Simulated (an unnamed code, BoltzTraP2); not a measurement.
**Strain and the band edges of MnBr2**

What does a small strain do to the gap and valleys of MnBr2?

Calculated with the unnamed code; DFT PBEsol, scalar-relativistic, plane waves, PAW.

The database entry behind the starting cell has ideal inner coordinates that were not refined, so it need not match the best structure at ambient conditions.

### 1. The structure

It takes space group P-3m1 (No. 164, trigonal). Conventional cell: a = 3.820 Å, b = 3.820 Å, c = 6.190 Å, α = 90.00°, β = 90.00°, γ = 120.00°. Mn has 6 Br at 2.69 Å nearest. Nearest to Br lie 3 Mn at 2.69 Å. Farther neighbours and most contacts between anions are not listed.

### 2. The cell as tabulated

The cell keeps its given size, so that the results do not carry the functional's error in volume. The ions relax in it.

Input file input.yaml:

```yaml
crystal:
  lattice:
    - [3.82, 0.0, 0.0]
    - [-1.91, 3.308217, 0.0]
    - [0.0, 0.0, 6.19]
  atoms:
    - { symbol: Mn, position: [0.0, 0.0, 0.0], spin: 4.86 }
    - { symbol: Br, position: [0.333333, 0.666667, 0.25], spin: 0.12 }
    - { symbol: Br, position: [0.666667, 0.333333, 0.75], spin: 0.12 }
kpoints:
  mp_grid: { grid: [9, 9, 6] }
hamiltonian:
  xc: pbesol
scf:
  occupations: { method: gaussian, width: 0.02 }
output:
  forces: true
  stress: true
  eigenvalues: true
  populations: true
  write_density: true
  write_potential: true
  elf: true
  volumetric_format: npy
magnetization:
  spin_polarized: true
relax:
  adjacent_minimum: "off"
  f_tol: 0.001
  max_steps: 60
```

The run is started by

```sh
$ dft run input.yaml --threads 2 --pin off --max-ram 5120MiB --backend cpu --events-out ev --progress --plain --runs-dir out
```

Numbers of over 12 decimals in the logs are rounded to 6 here.

The program printed:

```text
[...]
atoms:
    - { symbol: Mn, position: [0, 0, 0] }
    - { symbol: Br, position: [0.333333, 0.666667, 0.239637] }
    - { symbol: Br, position: [0.666667, 0.333333, 0.760363] }
--- Löwdin populations: 3 sites ---
  site symbol       q [e]    m [muB]
     0     Mn     13.9847     4.6084
     1     Br      7.4236     0.1779
     2     Br      7.4236     0.1779
  spilling = 0.005800 (of n_electrons = 29.000000)
[key lines of the parts left out:]
SCF converged after 6 iterations
Magnetization: 5.0000 μB (17.0000 up, 12.0000 down)
Free energy (F): -9343.776817 eV
Fermi energy:    5.924215 eV
P = ⅓ Tr σ = 0.0927 GPa (0.927 kbar)
```

Wall time 8.4 s (2 threads of AMD EPYC 9R45, shared host); peak memory 0.55 GiB.

Step by step:

```
step  energy less that of the first step (eV)  largest force component (eV/Å)
   1                                   0.0000                          0.3994
   2                                   0.0068                          0.4730
   3                                  -0.0259                          0.0087
   4                                  -0.0259                          0.0000
```

Relaxation step 2 was tried and not accepted.

Forces are held to the 12 operations that the run works with; a distortion that breaks them can't arise in this run.

The atoms that moved most (Å):

```
atom     dx     dy      dz  length
 Br2  0.000  0.000  -0.064   0.064
 Br3  0.000  0.000   0.064   0.064
```

Final coordinates:

```cif
data_structure
_symmetry_space_group_name_H-M 'P 1'
_symmetry_Int_Tables_number 1
_cell_length_a 3.8200
_cell_length_b 3.8200
_cell_length_c 6.1900
_cell_angle_alpha 90.000
_cell_angle_beta 90.000
_cell_angle_gamma 120.000
_cell_volume 78.23
loop_
_atom_site_label
_atom_site_type_symbol
_atom_site_fract_x
_atom_site_fract_y
_atom_site_fract_z
_atom_site_occupancy
Mn1 Mn 0.00000 0.00000 0.00000 1
Br2 Br 0.33333 0.66667 0.23964 1
Br3 Br 0.66667 0.33333 0.76036 1
```

This step gave:

* free energy: -9343.7768 eV
* magnetization: 5.000 μB
* absolute magnetization: 5.000 μB
* site moments: 4.382, 0.1139, 0.1139 μB
* pressure: 0.09268 GPa
* energy per atom: -3114.5923 eV
* volume per atom: 26.08 Å³
* gap by spin: 2.701, 2.602 eV
* VBM k: 0, 0, -0.5
* CBM k: 0, 0.4444, 0
* gap on the ground-state mesh: 1.289 eV
* direct gap on the ground-state mesh: 1.379 eV

### 3. Curvature at the band edges

Central differences along 13 directions give the curvature at each extremum. Two step lengths are used, which the caption names.

Input file input.yaml:

```yaml
crystal:
  lattice:
    - [3.8199999755, 0.0, 0.0]
    - [-1.9099999877, 3.3082170212, 0.0]
    - [0.0, 0.0, 6.19]
  atoms:
    - { symbol: Mn, position: [0.0, 0.0, 0.0], spin: 4.82 }
    - { symbol: Br, position: [0.3333333333, 0.6666666667, 0.2396372578], spin: 0.13 }
    - { symbol: Br, position: [0.6666666667, 0.3333333333, 0.7603627422], spin: 0.13 }
kpoints:
  mp_grid: { grid: [9, 9, 6] }
hamiltonian:
  xc: pbesol
scf:
  occupations: { method: gaussian, width: 0.01 }
  n_extra_bands: 9
output:
  eigenvalues: true
  populations: true
  eigenstates:
    kpoints:
      - [0.0, -0.5, 0.0]
      - [0.004863775, -0.502431888, 0.0]
      - [0.0, -0.495787847, 0.0]
      - [0.0, -0.5, 0.007881353]
      - [0.003439208, -0.498741162, 0.0]
      - [0.003439208, -0.504698046, 0.0]
      - [0.003439208, -0.501719604, 0.005572958]
      - [0.003439208, -0.501719604, -0.005572958]
      [... 204 more points cut here ...]
magnetization:
  spin_polarized: true
checkpoint:
  read: start.run
  write: ck
  compress: false
  write_wavefunctions: false
  write_every: 100000
```

The program printed:

```text
[...]
k-point 2 ↑: bands = [... 11 lower, 2.8819, 3.3613, 3.5302, 3.5302, 5.2544, 5.2544, 8.9996, 9.6677, ... 5 higher]
  k-point 61 ↓: bands = [... 11 lower, 2.9473, 7.1652, 7.3245, 7.3245, 8.1274, 8.1274, 11.7190, 11.9489, ... 5 higher]
--- Löwdin populations: 3 sites ---
  site symbol       q [e]    m [muB]
     0     Mn     13.9847     4.6084
     1     Br      7.4236     0.1779
     2     Br      7.4236     0.1779
  spilling = 0.005800 (of n_electrons = 29.000000)
[key lines of the parts left out:]
SCF converged after 2 iterations
Magnetization: 5.0000 μB (17.0000 up, 12.0000 down)
Free energy (F): -9343.776852 eV
Fermi energy:    5.924362 eV
```

Run time: 4.7 s. Hardware: 2 threads; peak memory 0.61 GiB; 9.2 s of CPU time.

This step gave:

```
free energy                     : -9343.7769 eV
gap                             : 1.277 eV
least direct gap at the extrema : 1.362 eV
```

Principal masses from central differences at 0.008 and 0.03 1/Å; none where several bands meet, where no mass tensor could be fitted or where the gap at the point is too small for a parabola. Band extrema:

```
      band  point  k1    k2    k3  valleys in the zone  degeneracy  E - E_VBM (eV)  direct gap there (eV)  m1 (m_e)  m2 (m_e)  m3 (m_e)  DOS mass of one valley (m_e)  conductivity mass (m_e)  non-parabolicity (1/eV)
conduction      M   0  -0.5     0                    3           1           1.277                  1.362     0.569      3.53        23                          3.59                     1.44                        -
conduction      A   0     0  -0.5                    1           2           1.618                  1.618         -         -         -                             -                        -                        -
   valence      A   0     0  -0.5                    1           2               0                  1.618         -         -         -                             -                        -                        -
   valence      M   0  -0.5     0                    3           1         -0.0849                  1.362     0.435      1.91      9.85                          2.02                     1.03                        -
```

The refined gap is 1.277 eV, 12 meV under the value on the ground-state mesh, which misses an extremum.

### 4. Strained cell: uniform, +0.5 %

Uniform scaling of the cell gives the volume potentials and the stiffness against it.

The cell differs from the one that the last finished run ended in (a 3.820 → 3.839 Å, b 3.820 → 3.839 Å, c 6.190 → 6.221 Å).

Input file input.yaml:

```yaml
crystal:
  lattice:
    - [3.8390999754, 0.0, 0.0]
    - [-1.9195499877, 3.3247581063, 0.0]
    - [0.0, 0.0, 6.22095]
  atoms:
    - { symbol: Mn, position: [0.0, 0.0, 0.0], spin: 4.82 }
    - { symbol: Br, position: [0.3333333333, 0.6666666667, 0.2396372578], spin: 0.13 }
    - { symbol: Br, position: [0.6666666667, 0.3333333333, 0.7603627422], spin: 0.13 }
kpoints:
  mp_grid: { grid: [6, 6, 4] }
hamiltonian:
  xc: pbesol
scf:
  occupations: { method: gaussian, width: 0.01 }
  n_extra_bands: 7
output:
  forces: true
  stress: true
  eigenvalues: true
  populations: true
  eigenstates:
    kpoints:
      - [0.5, 0.5, 0.0]
      - [0.0, 0.5, 0.0]
      - [0.5, 0.0, 0.0]
      - [0.0, 0.0, 0.5]
      - [0.0, 0.0, 0.5]
  write_potential: true
  volumetric_format: npy
magnetization:
  spin_polarized: true
relax:
  adjacent_minimum: "off"
  f_tol: 0.002
  max_steps: 30
```

The program printed:

```text
[...]
Crystal: 3 atoms, lattice volume = 79.405 Å³
Basis set: ecut = 420 eV, 1545 PW (Γ), exchange–correlation on 54×54×90 points (8 copies of the dense FFT grid, shifted against one another)
Bands: 22, of which v1, the nominal top of the filled ones, is band 15 counted from 1 (14 counted from 0)
Symmetry: 12 space group operations
[...]
atoms:
    - { symbol: Mn, position: [0, 0, 0] }
    - { symbol: Br, position: [0.333333, 0.666667, 0.237272] }
    - { symbol: Br, position: [0.666667, 0.333333, 0.762728] }
--- Löwdin populations: 3 sites ---
  site symbol       q [e]    m [muB]
     0     Mn     13.9805     4.6136
     1     Br      7.4263     0.1754
     2     Br      7.4263     0.1754
  spilling = 0.005753 (of n_electrons = 29.000000)
[key lines of the parts left out:]
SCF converged after 7 iterations
Magnetization: 5.0000 μB (17.0000 up, 12.0000 down)
Free energy (F): -9343.775625 eV
Fermi energy:    5.748498 eV
P = ⅓ Tr σ = -0.2011 GPa (-2.011 kbar)
```

Elapsed: 3 s, on 2 threads; peak memory 0.46 GiB; 5.7 s of CPU time.

Step by step:

```
step  energy less that of the first step (eV)  largest force component (eV/Å)
   1                                   0.0000                          0.0900
   2                                   0.0003                          0.0995
   3                                  -0.0013                          0.0019
```

Relaxation step 2 was tried and not accepted.

Forces are held to the 12 operations that the run works with; a distortion that breaks them can't arise in this run.

The atoms that moved most (Å):

```
atom     dx     dy      dz  length
 Br3  0.000  0.000   0.015   0.015
 Br2  0.000  0.000  -0.015   0.015
```

The relaxed structure:

```cif
data_structure
_symmetry_space_group_name_H-M 'P 1'
_symmetry_Int_Tables_number 1
_cell_length_a 3.8391
_cell_length_b 3.8391
_cell_length_c 6.2210
_cell_angle_alpha 90.000
_cell_angle_beta 90.000
_cell_angle_gamma 120.000
_cell_volume 79.40
loop_
_atom_site_label
_atom_site_type_symbol
_atom_site_fract_x
_atom_site_fract_y
_atom_site_fract_z
_atom_site_occupancy
Mn1 Mn 0.00000 0.00000 0.00000 1
Br2 Br 0.33333 0.66667 0.23727 1
Br3 Br 0.66667 0.33333 0.76273 1
```

From the run's Fermi level; bands 1 to 29 are filled; both spin channels merged, filled and empty levels each in order. Levels at the listed points:

```
 k1   k2   k3  band 27 (eV)  band 28 (eV)  band 29 (eV)  band 30 (eV)  band 31 (eV)  band 32 (eV)
0.5  0.5    0        -2.654        -1.039        -0.743        0.6594         1.467         1.498
  0  0.5    0        -2.654        -1.039        -0.743        0.6594         1.467         1.498
0.5    0    0        -2.654        -1.039        -0.743        0.6594         1.467         1.498
  0    0  0.5        -2.258       -0.6594       -0.6594        0.9802        0.9802         1.181
  0    0  0.5        -2.258       -0.6594       -0.6594        0.9802        0.9802         1.181
```

The pressure is -0.20 GPa.

### 5. Strained cell: uniform, -0.5 %

The opposite sign, so that central differences cancel the even orders.

The cell differs from the one that the last finished run ended in (a 3.839 → 3.801 Å, b 3.839 → 3.801 Å, c 6.221 → 6.159 Å).

input.yaml: that of step 4 with these lines changed.

```diff
@@ -2,5 +2,5 @@
   lattice:
-    - [3.8390999754, 0.0, 0.0]
-    - [-1.9195499877, 3.3247581063, 0.0]
-    - [0.0, 0.0, 6.22095]
+    - [3.8008999756, 0.0, 0.0]
+    - [-1.9004499878, 3.2916759361, 0.0]
+    - [0.0, 0.0, 6.15905]
   atoms:
```

The program printed:

```text
[...]
Crystal: 3 atoms, lattice volume = 77.058 Å³
Basis set: ecut = 420 eV, 1509 PW (Γ), exchange–correlation on 54×54×90 points (8 copies of the dense FFT grid, shifted against one another)
Bands: 22, of which v1, the nominal top of the filled ones, is band 15 counted from 1 (14 counted from 0)
Symmetry: 12 space group operations
[...]
atoms:
    - { symbol: Mn, position: [0, 0, 1.8776959390131133e-19] }
    - { symbol: Br, position: [0.333333, 0.666667, 0.241898] }
    - { symbol: Br, position: [0.666667, 0.333333, 0.758102] }
--- Löwdin populations: 3 sites ---
  site symbol       q [e]    m [muB]
     0     Mn     13.9887     4.6033
     1     Br      7.4210     0.1804
     2     Br      7.4210     0.1804
  spilling = 0.005837 (of n_electrons = 29.000000)
[key lines of the parts left out:]
SCF converged after 4 iterations
Magnetization: 5.0000 μB (17.0000 up, 12.0000 down)
Free energy (F): -9343.774077 eV
Fermi energy:    6.092515 eV
P = ⅓ Tr σ = 0.4462 GPa (4.462 kbar)
```

It took 3.4 s on 2 threads; peak memory 0.46 GiB; 6.5 s of CPU time.

Relaxation path:

```
step  energy less that of the first step (eV)  largest force component (eV/Å)
   1                                   0.0000                          0.0947
   2                                  -0.0001                          0.0887
   3                                  -0.0013                          0.0018
   4                                  -0.0013                          0.0018
```

The run keeps the 12 symmetry operations that it works with, so distortions that break them were not tested.

The atoms that moved most (Å):

```
atom     dx     dy      dz  length
 Br2  0.000  0.000   0.014   0.014
 Br3  0.000  0.000  -0.014   0.014
```

Final coordinates:

```cif
data_structure
_symmetry_space_group_name_H-M 'P 1'
_symmetry_Int_Tables_number 1
_cell_length_a 3.8009
_cell_length_b 3.8009
_cell_length_c 6.1590
_cell_angle_alpha 90.000
_cell_angle_beta 90.000
_cell_angle_gamma 120.000
_cell_volume 77.06
loop_
_atom_site_label
_atom_site_type_symbol
_atom_site_fract_x
_atom_site_fract_y
_atom_site_fract_z
_atom_site_occupancy
Mn1 Mn 0.00000 0.00000 0.00000 1
Br2 Br 0.33333 0.66667 0.24190 1
Br3 Br 0.66667 0.33333 0.75810 1
```

From the run's Fermi level; bands 1 to 29 are filled; both spin channels merged, filled and empty levels each in order. Levels at the listed points:

```
 k1   k2   k3  band 27 (eV)  band 28 (eV)  band 29 (eV)  band 30 (eV)  band 31 (eV)  band 32 (eV)
0.5  0.5    0        -2.615        -1.016       -0.7024        0.6163         1.489         1.537
  0  0.5    0        -2.615        -1.016       -0.7024        0.6163         1.489         1.537
0.5    0    0        -2.615        -1.016       -0.7024        0.6163         1.489         1.537
  0    0  0.5         -2.24       -0.6163       -0.6163        0.9767        0.9767         1.169
  0    0  0.5         -2.24       -0.6163       -0.6163        0.9767        0.9767         1.169
```

The pressure is 0.45 GPa.

From the first step to the last the energy fell by 0.001 eV, and the largest move was 0.014 Å (Br2 and 1 other atom alike).

### 6. Strained cell: along x, +0.5 %

A stretch along x gives the potentials and stresses for that axis.

The cell differs from the one that the last finished run ended in (a 3.801 → 3.839 Å, b 3.801 → 3.825 Å, c 6.159 → 6.190 Å).

input.yaml: that of step 5 with these lines changed.

```diff
@@ -2,5 +2,5 @@
   lattice:
-    - [3.8008999756, 0.0, 0.0]
-    - [-1.9004499878, 3.2916759361, 0.0]
-    - [0.0, 0.0, 6.15905]
+    - [3.8390999754, 0.0, 0.0]
+    - [-1.9195499877, 3.3082170212, 0.0]
+    - [0.0, 0.0, 6.19]
   atoms:
```

The program printed:

```text
[...]
Crystal: 3 atoms, lattice volume = 78.617 Å³
Basis set: ecut = 420 eV, 1545 PW (Γ), exchange–correlation on 54×54×90 points (8 copies of the dense FFT grid, shifted against one another)
Bands: 22, of which v1, the nominal top of the filled ones, is band 15 counted from 1 (14 counted from 0)
Symmetry: 4 space group operations
[...]
atoms:
    - { symbol: Mn, position: [0.0, 0.0, 0.0] }
    - { symbol: Br, position: [0.333394, 0.666789, 0.238995] }
    - { symbol: Br, position: [0.666606, 0.333211, 0.761005] }
--- Löwdin populations: 3 sites ---
  site symbol       q [e]    m [muB]
     0     Mn     13.9827     4.6110
     1     Br      7.4249     0.1767
     2     Br      7.4249     0.1767
  spilling = 0.005775 (of n_electrons = 29.000000)
[key lines of the parts left out:]
SCF converged after 2 iterations
Magnetization: 5.0000 μB (17.0000 up, 12.0000 down)
Free energy (F): -9343.775376 eV
Fermi energy:    5.864316 eV
P = ⅓ Tr σ = -0.0316 GPa (-0.316 kbar)
```

Run time: 6.1 s. Hardware: 2 threads; peak memory 0.51 GiB.

No atom moved by 0.005 Å in the relaxation.

From the run's Fermi level; bands 1 to 29 are filled; both spin channels merged, filled and empty levels each in order. Levels at the listed points:

```
 k1   k2   k3  band 27 (eV)  band 28 (eV)  band 29 (eV)  band 30 (eV)  band 31 (eV)  band 32 (eV)
0.5  0.5    0        -2.649        -1.042       -0.7294        0.6443         1.467         1.504
  0  0.5    0        -2.643        -1.031       -0.7422        0.6459         1.471         1.506
0.5    0    0        -2.649        -1.042       -0.7294        0.6443         1.467         1.504
  0    0  0.5         -2.25        -0.657       -0.6443        0.9696        0.9822         1.175
  0    0  0.5         -2.25        -0.657       -0.6443        0.9696        0.9822         1.175
```

### 7. Strained cell: along x, -0.5 %

The opposite sign, so that central differences cancel the even orders.

The cell differs from the one that the last finished run ended in (a 3.839 → 3.801 Å, b 3.825 → 3.815 Å, γ 120.1 → 119.9°).

input.yaml: that of step 6 with these lines changed.

```diff
@@ -2,4 +2,4 @@
   lattice:
-    - [3.8390999754, 0.0, 0.0]
-    - [-1.9195499877, 3.3082170212, 0.0]
+    - [3.8008999756, 0.0, 0.0]
+    - [-1.9004499878, 3.3082170212, 0.0]
     - [0.0, 0.0, 6.19]
```

The program printed:

```text
[...]
Crystal: 3 atoms, lattice volume = 77.834 Å³
Basis set: ecut = 420 eV, 1521 PW (Γ), exchange–correlation on 54×54×90 points (8 copies of the dense FFT grid, shifted against one another)
Bands: 22, of which v1, the nominal top of the filled ones, is band 15 counted from 1 (14 counted from 0)
Symmetry: 4 space group operations
[...]
atoms:
    - { symbol: Mn, position: [0, 0, 0.0] }
    - { symbol: Br, position: [0.333268, 0.666535, 0.240281] }
    - { symbol: Br, position: [0.666732, 0.333465, 0.759719] }
--- Löwdin populations: 3 sites ---
  site symbol       q [e]    m [muB]
     0     Mn     13.9864     4.6063
     1     Br      7.4225     0.1790
     2     Br      7.4225     0.1790
  spilling = 0.005814 (of n_electrons = 29.000000)
[key lines of the parts left out:]
SCF converged after 2 iterations
Magnetization: 5.0000 μB (17.0000 up, 12.0000 down)
Free energy (F): -9343.776004 eV
Fermi energy:    5.978838 eV
P = ⅓ Tr σ = 0.2385 GPa (2.385 kbar)
```

Run time: 6.1 s. Hardware: 2 threads; peak memory 0.52 GiB.

Hardly anything moved in the relaxation; the energy changed by under 0.2 meV an atom.

From the run's Fermi level; bands 1 to 29 are filled; both spin channels merged, filled and empty levels each in order. Levels at the listed points:

```
 k1   k2   k3  band 27 (eV)  band 28 (eV)  band 29 (eV)  band 30 (eV)  band 31 (eV)  band 32 (eV)
0.5  0.5    0        -2.625        -1.019       -0.7224        0.6268         1.481         1.528
  0  0.5    0         -2.63         -1.03       -0.7098        0.6251          1.48         1.524
0.5    0    0        -2.625        -1.019       -0.7224        0.6268         1.481         1.528
  0    0  0.5        -2.234       -0.6383       -0.6251        0.9698         0.983          1.17
  0    0  0.5        -2.234       -0.6383       -0.6251        0.9698         0.983          1.17
```

(Part 1 of 2 ends here.)

[Launcher and loader lines and one remark on files are left out of these logs.]

[Logs are printed without paths, hosts, clocks, repeated set-up lines and the standing remarks that a program may print on its own settings, such as how far it seeks lower states.]

[Hosts, paths, dates, database ids (printed as entryN), source tags and the programs' standing remarks are cut or masked in the printed files.]
